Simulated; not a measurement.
**AlN (P6_3mc): relaxation for a chemical potential**

A reference phase for chemical potentials: AlN (P6_3mc).

Main program and level: unnamed code; plane-wave PAW DFT, PBEsol; relaxation of a reference phase for chemical potentials; PAW set soft_1.

The experiments to compare with:

“Electronic structure and chemical bonding anisotropy investigation of wurtzite AlN” (2011, arxiv:1112.6088) quotes from earlier work for AlN, wurtzite (literature value): lattice constant a (a lattice parameter, reported experimental value) 3.111 Å [Literature experimental value cited in the paper's theory part].

## Step 1: Starting point

It takes space group P6_3mc (No. 186, hexagonal). The conventional cell has a = 3.129 Å, b = 3.129 Å, c = 5.017 Å, α = 90.00°, β = 90.00°, γ = 120.00°. Nearest to Al lie 4 N at 1.90 to 1.91 Å. N has 4 Al at 1.90 to 1.91 Å nearest. Farther neighbours and most contacts between anions are not listed.

## Step 2: Reference phase

Lattice and positions are set free, within the symmetry that the program keeps.

Input file pbesol/input.yaml:

```yaml
crystal:
  lattice:
    - [3.1285881, 0.0, 0.0]
    - [-1.5642941, 2.7094368, 0.0]
    - [0.0, 0.0, 5.016955]
  atoms:
    - { symbol: Al, position: [0.66666667, 0.33333333, 0.499287] }
    - { symbol: Al, position: [0.33333333, 0.66666667, 0.999287] }
    - { symbol: "N", position: [0.66666667, 0.33333333, 0.880713] }
    - { symbol: "N", position: [0.33333333, 0.66666667, 0.380713] }
basis:
  ecutwfc: 420
  xc_grid: 2
hamiltonian:
  xc: pbesol
  pseudopotentials: { kind: paw, paw: { folder: soft_1 }, xc_functional: pbe }
kpoints:
  mp_grid: { grid: [10, 10, 6] }
scf:
  occupations: { method: fermi_dirac, width: 0.01 }
  max_iter: 150
output:
  forces: true
  stress: true
relax:
  f_tol: 0.01
  max_steps: 60
  cell: {}
checkpoint:
  write: "../pbesol.run"
  compress: false
  write_wavefunctions: false
  write_every: 100000
```

Command:

```bash
$ dft run input.yaml --threads 4 --pin off --max-ram 15073MiB --backend cpu --events-out ev --progress --plain --runs-dir out
```

Numbers of over 12 decimals in the logs are rounded to 6 here.

The program printed:

```text
[... repeated set-up lines and file paths are left out, and long positions are rounded to six places ...]
Engine: dft, aarch64-unknown-linux-gnu
Pseudopotentials: kind: paw
Pseudopotential: Al, paw, valence charge 3, recommended cutoff 420 eV (normal), soft_1/Al.paw
Pseudopotential: N, paw, valence charge 5, recommended cutoff 420 eV (normal), soft_1/N.paw
Functional definition: PBEsol
  exchange = pbesol_x
  correlation = pbesol_c
Crystal: 4 atoms, lattice volume = 42.527 Å³
Basis set: ecut = 420 eV, 833 PW (Γ), exchange–correlation on 48×48×72 points (8 copies of the dense FFT grid, shifted against one another)
Bands: 12, of which v1, the nominal top of the filled ones, is band 8 counted from 1 (7 counted from 0)
Symmetry: 12 space group operations
Space group: P63mc (ITA 186), of the structure as read, at distance tolerance 3.5e-5 Å
k-points: 56 of 600 (time reversal used)
Non-local potential: Al, projectors of the file, l = 0: 2, l = 1: 2, l = 2: 1
Non-local potential: N, projectors of the file, l = 0: 2, l = 1: 2, l = 2: 1
PAW form: soft (Blöchl's): semilocal exchange-correlation on the pseudo side does not see the compensation charge
PAW frozen core: Al, regenerated for the run's functional, and the local potential with it (the file was generated under x = pbe(κ = 0.804, μ = 0.219515), c = pbe(β = 0.066725))
PAW frozen core: N, regenerated for the run's functional, and the local potential with it (the file was generated under x = pbe(κ = 0.804, μ = 0.219515), c = pbe(β = 0.066725))
PAW one-centre angular grid: Al, 110 points (default); XC on 64 Gauss nodes
PAW one-centre angular grid: N, 110 points (default); XC on 64 Gauss nodes
Initial density: superposition of atomic densities (chi_scale 0.1, normalization cell, long waves kept (reshape's long-wave potential 0.00 eV rms))
Initial wavefunctions: pseudopotential atomic-orbital guess
Functional: x = pbesol(κ = 0.804, μ = 0.123457), c = pbesol(β = 0.046)
SCF iter   1: F=—  HF=-1814.557101 eV  |F-HF|=—  |Δ(HF+E_count)|=         —  Δρ=1.27e-1  dr2=8.59e0  ethr=3.10e-3  ⟨swp⟩=5.8  Hψ=4234  notcnv=0
preconditioner: auto → none  [insulator: Δε(μ)=5.225 eV  Ē_g=13.993 eV  σ=0.010 eV  W_gap=1.00  n_scr=2 (ndim 8)  ℏωp=22.8 eV  f_vac=0.000  D(μ)=0.00/eV (n_scr^D=0)  ε∞_Penn≈3.6]
SCF iter   2: F=—  HF=-1812.031596 eV  |F-HF|=—  |Δ(HF+E_count)|=    2.53e0  Δρ=3.44e-2  dr2=3.62e-1  ethr=3.10e-3  ⟨swp⟩=2.9  Hψ=1949  notcnv=0
SCF iter   3: F=—  HF=-1811.928751 eV  |F-HF|=—  |Δ(HF+E_count)|=   1.03e-1  Δρ=1.27e-2  dr2=4.01e-2  ethr=2.27e-3  ⟨swp⟩=1.0  Hψ=752  notcnv=0
SCF iter   4: F=—  HF=-1811.918527 eV  |F-HF|=—  |Δ(HF+E_count)|=   1.02e-2  Δρ=4.12e-4  dr2=3.56e-5  ethr=2.50e-4  ⟨swp⟩=2.0  Hψ=895  notcnv=0
SCF iter   5: F=—  HF=-1811.918512 eV  |F-HF|=—  |Δ(HF+E_count)|=   1.49e-5  Δρ=5.12e-5  dr2=3.94e-7  ethr=2.22e-7  ⟨swp⟩=2.0  Hψ=1103  notcnv=0
SCF iter   6: F=-1811.918512 eV  HF=-1811.918512 eV  |F-HF|=7.59e-9  |Δ(HF+E_count)|=   3.07e-8  Δρ=5.11e-6  dr2=9.68e-9  ethr=6.25e-10  ⟨swp⟩=4.0  Hψ=2185  notcnv=0
SCF 1 converged in 6 iterations: F = -1811.918512 eV  dr2 = 9.68e-9
  greatest PAW one-centre occupation: 0.786 electrons in one spin orbital (limit 2), on the N atom at site 3 (counted from 0), in its partial waves of l = 0
relax step   1: F+E_penalty+E_count = -1811.91851186 eV  Δ(F+E_penalty+E_count) = +0.000e0 eV  max|allowed force component| = 6.051e-3 eV/Å  Δτ_max = 0.0000 Å  P = -3.168 GPa  Ω = 42.527 Å³  (6 SCF iters, dr2 threshold 1.00e-7 eV, accepted)
[... the SCF cycles and remarks between the steps are left out from here to the last step ...]
relax step   2: F+E_penalty+E_count = -1811.92433965 eV  Δ(F+E_penalty+E_count) = -5.828e-3 eV  max|allowed force component| = 6.276e-3 eV/Å  Δτ_max = 0.0007 Å  P = -1.560 GPa  Ω = 42.176 Å³  energy of the carried Pulay correction = +6.008e-4 eV  (6 SCF iters, dr2 threshold 4.00e-7 eV, accepted)
relax step   3: F+E_penalty+E_count = -1811.92652550 eV  Δ(F+E_penalty+E_count) = -2.186e-3 eV  max|allowed force component| = 2.377e-3 eV/Å  Δτ_max = 0.0006 Å  P = +0.035 GPa  Ω = 41.842 Å³  energy of the carried Pulay correction = +1.177e-3 eV  (6 SCF iters, dr2 threshold 4.00e-7 eV, accepted)
Initial wavefunctions: pseudopotential atomic-orbital guess (no wavefunctions were taken with the density)
iter 1 solved again at ethr=1.12e-8 eV; its pass at ethr=3.10e-3 eV (dr2=1.79e-6 eV) is discarded
SCF iter   1: F=—  HF=-1811.925457 eV  |F-HF|=—  |Δ(HF+E_count)|=         —  Δρ=6.78e-5  dr2=2.57e-7  ethr=1.12e-8  ⟨swp⟩=3.0  Hψ=6507  notcnv=0
SCF iter   2: F=—  HF=-1811.925428 eV  |F-HF|=—  |Δ(HF+E_count)|=   2.88e-5  Δρ=3.27e-5  dr2=5.16e-8  ethr=1.61e-9  ⟨swp⟩=2.0  Hψ=1110  notcnv=0
SCF iter   3: F=—  HF=-1811.925428 eV  |F-HF|=—  |Δ(HF+E_count)|=   1.33e-7  Δρ=5.24e-6  dr2=2.18e-9  ethr=3.22e-10  ⟨swp⟩=2.0  Hψ=1120  notcnv=0
iter 4 did not close the SCF: its close was put off for the readings that it lacked (scf_convergence_deferred on its scf_iter line)
SCF iter   4: F=-1811.925429 eV  HF=-1811.925429 eV  |F-HF|=2.39e-11  |Δ(HF+E_count)|=   3.27e-9  Δρ=5.34e-7  dr2=3.93e-11  ethr=1.36e-11  ⟨swp⟩=2.1  Hψ=1074  notcnv=0
iter 5 did not close the SCF: its close was put off for the readings that it lacked (scf_convergence_deferred on its scf_iter line)
SCF iter   5: F=-1811.925429 eV  HF=-1811.925429 eV  |F-HF|=4.55e-13  |Δ(HF+E_count)|=  2.50e-11  Δρ=5.54e-8  dr2=6.51e-13  ethr=1.00e-12  ⟨swp⟩=1.0  Hψ=672  notcnv=0
SCF iter   6: F=-1811.925429 eV  HF=-1811.925429 eV  |F-HF|=4.55e-13  |Δ(HF+E_count)|=  4.55e-13  Δρ=1.35e-8  dr2=2.68e-14  ethr=1.00e-12  ⟨swp⟩=2.0  Hψ=2016  notcnv=0
SCF 4 converged in 6 iterations: F = -1811.925429 eV  dr2 = 2.68e-14
relax step   4: F+E_penalty+E_count = -1811.92542850 eV  Δ(F+E_penalty+E_count) = +1.097e-3 eV  max|allowed force component| = 2.396e-3 eV/Å  Δτ_max = 0.0000 Å  P = -0.019 GPa  Ω = 41.842 Å³  stress off target by 2.19e-2 GPa  SCF on the basis re-selected at this cell (its energy is not comparable with the rows above)  (6 SCF iters)
basis re-selected at this cell: Δ(F+E_penalty+E_count) = +1.097e-3 eV, ΔP = -0.054 GPa vs the last step (what re-selecting the basis moved, of the pressure what is left beyond the Pulay correction that the steps carried, after the strain that the cell walked [...]
SCF converged after 6 iterations
Free energy (F): -1811.925429 eV
Harris-Foulkes:  -1811.925429 eV  (|F-HF|=4.55e-13)
Internal energy: -1811.925429 eV  (E = F + TS)
E sigma→0 (E₀):  -1811.925429 eV
Fermi energy:    9.082024 eV
--- Per-component energies (eV) ---
  E_band       = 28.451647
  E_kinetic    = 311.970127
  E_local      = -418.982308  (includes V_loc(G=0)·N_el)
  E_nonlocal   = 89.682423
  E_hartree    = 153.510453
  E_xc         = -195.984169
  E_vxc        = -213.006741  (∫ρ·V_xc dr)
  E_paw        = -1160.730419  (= ΣΔE_a)
  E_vpaw       = -48.234436  (= ΣTr[D̂ρ^β])
  E_aug_tail   = 0.001678  (compensation charges beyond the density's cutoff)
  E_ewald      = -591.487689
  E_core_change = 0.094476  (= ΣΔE_core)
  E_smearing   = -0.000000  (= −TS)
  E_closure    = 0.000000  (closes the sum)
  Σ components = -1811.925429   (vs F -1811.925429, Δ=0.00e0)
--- Forces (eV/Å), atoms counted from 1 ---
  atom   1  Al     0.00000000     0.00000000    -0.00239619
  atom   2  Al     0.00000000    -0.00000000    -0.00239619
  atom   3  N     -0.00000000    -0.00000000     0.00239492
  atom   4  N      0.00000000     0.00000000     0.00239492
  max |Σ_I F_I| component: 2.54e-6 eV/Å
--- Stress (GPa, compression-positive) ---
       -0.021870      -0.000000       0.000000
       -0.000000      -0.021870       0.000000
        0.000000       0.000000      -0.014039
  P = ⅓ Tr σ = -0.0193 GPa (-0.193 kbar)
--- Relaxed structure (3 steps of the walk, 3 accepted, 1 SCFs on fresh bases) ---
  F+E_penalty+E_count = -1811.92542850 eV   max|allowed force component| = 2.396e-3 eV/Å   (the final SCF, on the basis selected at the relaxed cell)
  cell:  # Å, volume = 41.8415 Å³
    - [3.113611, 2.8729318919013384e-8, 0.0]
    - [-1.556805, 2.696466, 0.0]
    - [0.0, 0.0, 4.983658]
  atoms:
    - { symbol: Al, position: [0.666667, 0.333333, 0.499034] }
    - { symbol: Al, position: [0.333333, 0.666667, 0.999034] }
    - { symbol: N, position: [0.666667, 0.333333, 0.880966] }
    - { symbol: N, position: [0.333333, 0.666667, 0.380966] }
```

Wall time 3.1 s (4 threads of Arm Neoverse V2, shared host); peak memory 0.39 GiB; 8.9 s of CPU time.

Step by step:

```
step  energy less that of the first step (eV)  largest force component (eV/Å)  pressure (GPa)  volume (Å³)
   1                                   0.0000                          0.0061           -3.17        42.53
   2                                  -0.0058                          0.0063           -1.56        42.18
   3                                  -0.0080                          0.0024            0.03        41.84
  4*                                  -0.0069                          0.0024           -0.02        41.84
```

Relaxation steps marked * repeat the geometry before them on a plane-wave basis chosen anew for their cell, so energy and pressure can jump there.

Forces are held to the 12 operations that the run works with; a distortion that breaks them can't arise in this run.

```
conventional cell, symmetrised  before  after  change
                         a (Å)   3.129  3.114  -0.5 %
                         b (Å)   3.129  3.114  -0.5 %
                         c (Å)   5.017  4.984  -0.7 %
              volume (Å³/atom)   10.63  10.46  -1.6 %
```

Final coordinates:

```
Al N
1.0
     3.11361    0.00000    0.00000
    -1.55681    2.69647    0.00000
     0.00000    0.00000    4.98366
Al N
2 2
Direct
  0.66667 0.33333 0.49903
  0.33333 0.66667 0.99903
  0.66667 0.33333 0.88097
  0.33333 0.66667 0.38097
```

This step gave:

| Property | Result |
| --- | --- |
| energy per atom on the program's zero | -452.9814 eV |

The relaxation ends with a largest force component of 0.0024 eV/Å and a pressure of -0.02 GPa.

## Step 3: What came out

* formation energy from Al (fcc) and N (N2 molecule): -1.466 eV/atom
* volume per atom, start and end: 10.63 and 10.46 Å³
* cell vectors at the end, lengths: 3.114, 3.114, 4.984 Å

The cell shrank by 1.6 % in volume. The energy per atom is on the program's own zero and has a meaning only in differences between runs alike.

Calculation against experiment:

| quantity | measured | PBEsol |
| --- | --- | --- |
| lattice constant a (Å) | 3.111 | 3.114 (+0.1 %) |

Measured values from arxiv:1112.6088 (2011).

**Verdict.** The lattice constant a is off by +0.1 %: good agreement. The grades are ours: good and fair within 0.7 and 1.5 % for the lattice constant a. For lattice constants the calculation has a static lattice, without zero-point motion or thermal expansion.

[Logs are printed without paths, hosts, clocks, repeated set-up lines and the standing remarks that a program may print on its own settings, such as how far it seeks lower states.]

[Elemental Th, Pa, Ac and Ra were run at their measured lattice, without relaxation.]

[Hosts, paths, dates, database ids (printed as entryN), source tags and the programs' standing remarks are cut or masked in the printed files.]
